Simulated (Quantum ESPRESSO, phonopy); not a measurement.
# Grüneisen parameters and expansion of CaS (Fm-3m), part 3 of 3

Which modes of CaS drive its thermal expansion?

Experimental results on record:
- heat capacity C_P per formula unit 47.4 J/mol/K near room temperature (given in “High-Throughput Prediction of Finite-Temperature Properties using the Quasi-Harmonic Approximation”, 2016, arXiv:1603.06924)

Quantum ESPRESSO 7.5; DFT LDA, scalar-relativistic, plane waves, PseudoDojo norm-conserving pseudopotentials.

So far. Step 28 (Lattice dynamics at this volume, V/V0 1.05): The time given is that of the 2 pw.x runs on displaced cells behind this step.

The database entry behind the starting cell differs from later determinations by our own check (0.1 to 0.3 % short, probably kX units), so it need not match the best structure at ambient conditions.

### Step 29. How the modes move with volume (continued)

Grüneisen at points, by row:

```
point  branch  frequency (cm⁻¹)  mode Grüneisen parameter
    Γ       4             242.1                      2.09
    Γ       6             352.8                      1.07
    X       1               122                      0.01
    X       3             185.1                      0.25
    X       4             249.8                       2.2
    X       6               267                      2.15
    U       1             138.5                      1.04
    U       2               174                      0.17
    U       3             188.3                      0.68
    U       4               236                      2.13
    U       5             252.5                      1.94
    U       6             266.5                      2.15
    K       1             138.5                      1.04
    K       2               174                      0.17
    K       3             188.3                      0.68
    K       4               236                      2.13
    K       5             252.5                      1.94
    K       6             266.5                      2.15
    L       1             173.2                      2.05
    L       3             209.1                      1.79
    L       5             271.8                      1.13
    L       6             284.6                      1.06
    W       1             161.2                      0.13
    W       3             196.8                      1.74
    W       4             216.5                      1.57
    W       5             262.9                      2.16
```

### Step 30. Quasi-harmonic fit by phonopy

Numbers from this step:

* volume expansion coefficient at 300 K: 39.95 1e-6/K
* isothermal bulk modulus at 300 K: 63.6 GPa
* C_P at 300 K: 23.36 J/mol-atom/K
* Grüneisen parameter at 300 K: 1.455

Energy (each curve on its own zero) against volume; values in meV/atom:

```
volume (Å³/atom)  static  F at 0 K  F at 300 K  F at 900 K
          20.865     4.3      6.55        8.98        17.2
          21.188    1.05      2.39         3.9        8.97
          21.511       0      0.46        1.02        2.87
          21.833       1      0.58        0.19       -1.21
          22.156    3.88      2.62        1.24       -3.44
          22.586    10.4      8.06        5.33       -3.78
```

Phonopy-qha, vinet fit of F(V) at each temperature; no electronic free energy. Qha vinet, by row:

```
T (K)  fitted volume (Å³/atom)  alpha_V (1e-6/K)  B_T (GPa)  C_P (J/mol-atom/K)  Grueneisen
  100                    21.67             19.87      66.04               12.76       1.332
  150                    21.69             29.66       65.5                18.2       1.402
  200                    21.73             34.89      64.89               20.94        1.43
  250                    21.77             37.94      64.26               22.44       1.445
  300                    21.81             39.95       63.6               23.36       1.455
  350                    21.86             41.41      62.94               23.97       1.462
  400                     21.9             42.58      62.26               24.41       1.469
  450                    21.95             43.58      61.58               24.75       1.475
  500                       22             44.48      60.88               25.02       1.481
  550                    22.05             45.31      60.18               25.25       1.487
  600                     22.1             46.12      59.47               25.45       1.493
  650                    22.15             46.91      58.75               25.64       1.499
  700                     22.2             47.69      58.02               25.82       1.505
  750                    22.25             48.48      57.29               25.98       1.512
  800                    22.31             49.28      56.55               26.14       1.518
```

Volume expansion coefficient, phonopy-qha, Vinet against temperature:

```
temperature (K)  volume expansion coefficient, phonopy-qha, Vinet (1e-6/K)
             75                                                       12.6
            100                                                       19.9
            125                                                       25.5
            150                                                       29.7
            175                                                       32.7
            200                                                       34.9
            225                                                       36.6
            250                                                       37.9
            275                                                       39.0
            300                                                       40.0
            325                                                       40.7
            350                                                       41.4
            375                                                       42.0
            400                                                       42.6
            425                                                       43.1
            475                                                       44.0
            500                                                       44.5
            525                                                       44.9
            550                                                       45.3
            575                                                       45.7
            600                                                       46.1
            625                                                       46.5
            650                                                       46.9
            675                                                       47.3
            700                                                       47.7
            725                                                       48.1
            750                                                       48.5
            775                                                       48.9
            800                                                       49.3
            825                                                       49.7
```

The fit gives a volume expansion of 40.0 × 10⁻⁶/K at 300 K.

### Step 31. What came out

| Property | Result |
| --- | --- |
| volume expansion coefficient at 300 K | 39.95 1e-6/K |
| isothermal bulk modulus at 300 K | 63.6 GPa |
| C_P at 300 K | 23.36 J/mol-atom/K |
| Grüneisen parameter at 300 K | 1.455 |
| mean mode Grüneisen parameter at 300 K | 1.43 |

What this shows: Near room temperature CaS expands by 40.0 × 10⁻⁶/K in volume by LDA, with C_P = 23.4 J/(mol K) per mole of atoms and B_T = 63.6 GPa. The q-mesh is coarse, and the expansion can converge slowly with it. The table stops at 825 K because beyond it the fitted volume comes within 1 % of the largest computed cell, where the fit loses its support. C_P at room temperature is 94 % of the classical 3R an atom. A measured heat capacity per formula unit near room temperature is 47.4 J/mol/K (arXiv:1603.06924); the calculated 46.7 J/mol/K differs by -1 %. The heat-capacity-weighted Grüneisen parameter goes from 1.11 at 50 K to 1.44 at 800 K. Weighting γ by the density of states and each mode's heat capacity at 300 K, modes below 120 cm⁻¹ give about 4 % of the sum of γC that drives the expansion, those up to 240 cm⁻¹ 53 % and the rest 43 %. Among the labelled points γ is largest for branch 4 at X (250 cm⁻¹, 2.2) and smallest for branch 1 at X (122 cm⁻¹, 0.01). The supercell is small: only its own wavevectors are exact, and branches between them are interpolated and can be misplaced.

Wall times in the study that this comes from, which may hold more runs than are used here (LDA, CaS, cutoff 72 Ry), on shared hosts:

| program | run | atoms | k-mesh | supercell | hardware | runs | wall time |
| --- | --- | --- | --- | --- | --- | --- | --- |
| Quantum ESPRESSO's pw.x | SCF | 2 | 6×6×6 | – | 8 MPI ranks of Arm Neoverse V1 | 1 | 2.7 s |
| Quantum ESPRESSO's pw.x | cell relaxation | 2 | 8×8×8 | – | 8 MPI ranks of Arm Neoverse V1 | 1 | 24 s |
| Quantum ESPRESSO's pw.x | SCF | 2 | 8×8×8 | – | 8 MPI ranks of Arm Neoverse V1 | 6 | 3.8 to 6.3 s each |
| Quantum ESPRESSO's ph.x | phonons by linear response | 2 | 8×8×8 | – | 8 MPI ranks of Arm Neoverse V1 | 6 | 52 to 84 s each |
| Quantum ESPRESSO's pw.x | SCF | 16 in the unit cell | 3×3×3 | 2×2×2 | 4 MPI ranks of Arm Neoverse V1 | 7 | 2.5 to 4.1 min each |

Each time is that of one step. Some steps read the files of earlier runs, which need not all be listed here.

[Logs are printed without paths, hosts, clocks, repeated set-up lines and the standing remarks that a program may print on its own settings, such as how far it seeks lower states.]

[Hosts, paths, dates, database ids (printed as entryN), source tags and the programs' standing remarks are cut or masked in the printed files.]

[A step with changed settings may run another functional than the one named; its input shows which.]

[Of the runs on displaced cells, only some may be shown.]
